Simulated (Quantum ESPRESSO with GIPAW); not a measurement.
# TlF: reducing one 19F shielding tensor by hand

A GIPAW calculation (PBEsol, plane-wave PAW, Quantum ESPRESSO with GIPAW in a patched development version; no macroscopic shape term) gives this shielding tensor, in ppm and Cartesian axes, for one F site of TlF (atom 5; bound to Tl5; site symmetry m):

```
    140.80        7.96        0.00
     35.68      126.72        0.00
      0.00        0.00      114.68
```

The cell is the Pbcm form of a database entry, atoms relaxed, static and at 0 K, with no spin-orbit coupling beside its heavy atoms.

**Task.** Find the isotropic shielding, the principal values, span and skew, and the reduced anisotropy and asymmetry.

1. The isotropic value is a third of the trace: (140.80 + 126.72 + 114.68) / 3 = 127.4 ppm.

2. Line positions depend to first order on the symmetric part alone, (σ + σᵀ)/2. The antisymmetric part, at most 13.9 ppm here, drops out. Less the isotropic value, the symmetric part is

```
     13.40       21.82        0.00
     21.82       -0.68        0.00
      0.00        0.00      -12.72
```

3. For this traceless matrix D, let p = tr(D²)/6 = 215.7 and q = det(D)/2 = 3086. With φ = arccos(q / p^(3/2)) / 3 = 4.34°, the eigenvalues are 2√p cos(φ + 120°·m): 29.3, -12.7 and -16.6. So σ11 = 110.8, σ22 = 114.7 and σ33 = 156.7 ppm.

4. Span Ω = σ33 − σ11 = 45.9 ppm. Skew κ = 3(σ_iso − σ22)/Ω = 0.83.

5. In the Haeberlen order, zz is the value farthest from σ_iso (156.7), yy the nearest (114.7). The reduced anisotropy is σ_zz − σ_iso = 29.3 ppm and η = (σ_yy − σ_xx)/(σ_zz − σ_iso) = 0.13.

6. From the shielding alone, a static powder pattern of a rigid site is 45.9 ppm wide, with its peak 42.0 ppm from the most shielded edge; dipolar couplings among these abundant spins would blur it.

Wall times in the study that this comes from, which may hold more runs than are used here (PBEsol, TlF, 8 atoms, k-mesh 5×5×6, cutoff 55 Ry), all on 4 MPI ranks of Arm Neoverse V1, shared host:

| program | run | wall time |
| --- | --- | --- |
| Quantum ESPRESSO's pw.x | SCF | 80 s |
| Quantum ESPRESSO's gipaw.x | NMR shieldings | 21 min |

Each time is that of one step. Some steps read the files of earlier runs, which need not all be listed here.

[Banner, clock, file and message-heading lines were taken out of the pw.x and gipaw.x logs.]

[Logs are printed without paths, hosts, clocks, repeated set-up lines and the standing remarks that a program may print on its own settings, such as how far it seeks lower states.]

[Hosts, paths, dates, database ids (printed as entryN), source tags and the programs' standing remarks are cut or masked in the printed files.]

[This study's Quantum ESPRESSO runs used a patched development version (8.0dev).]
